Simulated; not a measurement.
```json
{"subject": "Lattice dynamics of BaF2 (Frankdicksonite, Fm-3m)", "lattice_ang": [[-0.0, 3.0222, 3.0222], [3.0222, -0.0, 3.0222], [3.0222, 3.0222, 0.0]], "atoms": [["Ba", 0.0, 1.0, 1.0], ["F", 0.25, 0.25, 0.25], ["F", 0.75, 0.75, 0.75]], "method": "DFT LDA, scalar-relativistic, plane waves, PAW", "program": "unnamed code", "settings_of_one_run": "cutoff 420 eV, 8×8×8 k-mesh, 4×4×4 q-mesh, fixed occupations", "cost": "2 runs, 7.1 min in all on 4 threads of Arm Neoverse N1, shared host (the runs of this entry)", "notes": "The program’s warnings: phonon interpolation lacks quadrupole term. The program warns that the interpolation holds no quadrupole term, so branches close to Γ can be off in this crystal. Spin-orbit coupling is left out, which can matter for the heavy elements here. With the macroscopic field of the longitudinal modes the top of the zone-centre spectrum lies at 353 cm⁻¹, against 255 cm⁻¹ without it. These are harmonic frequencies at zero temperature: anharmonic shifts, linewidths and thermal expansion are left out.", "results": {"space_group_within_0p01_a": "Fm-3m", "volume_per_atom": "18.4 Å³", "gap_on_the_k_mesh": "6.77 eV", "highest_optical_mode_at_the_zone_centre_no_lo_to_term": "255 cm⁻¹", "top_of_the_zone_centre_spectrum_with_the_field": "353 cm⁻¹", "lowest_optical_zone_centre_mode": "200 cm⁻¹", "mean_high_frequency_dielectric_constant": "2.47", "mean_static_dielectric_constant": "7.67", "largest_born_charge_third_of_the_trace": "2.64 e", "lowest_mode_on_the_q_mesh_acoustic_modes_at_gamma_apart": "48.0 cm⁻¹", "highest_frequency_on_the_path_or_at_a_solved_wavevector": "353 cm⁻¹", "zero_point_energy_per_atom": "35.5 meV", "heat_capacity_at_300_k": "23.1 J/(mol atoms K)", "vibrational_entropy_at_300_k": "30.7 J/(mol atoms K)", "debye_temperature_second_moment": "382 K", "imaginary_modes_on_the_4x4x4_q_mesh": "none"}}
```

[Logs are printed without paths, hosts, clocks, repeated set-up lines and the standing remarks that a program may print on its own settings, such as how far it seeks lower states.]

[Hosts, paths, dates, database ids (printed as entryN), source tags and the programs' standing remarks are cut or masked in the printed files.]
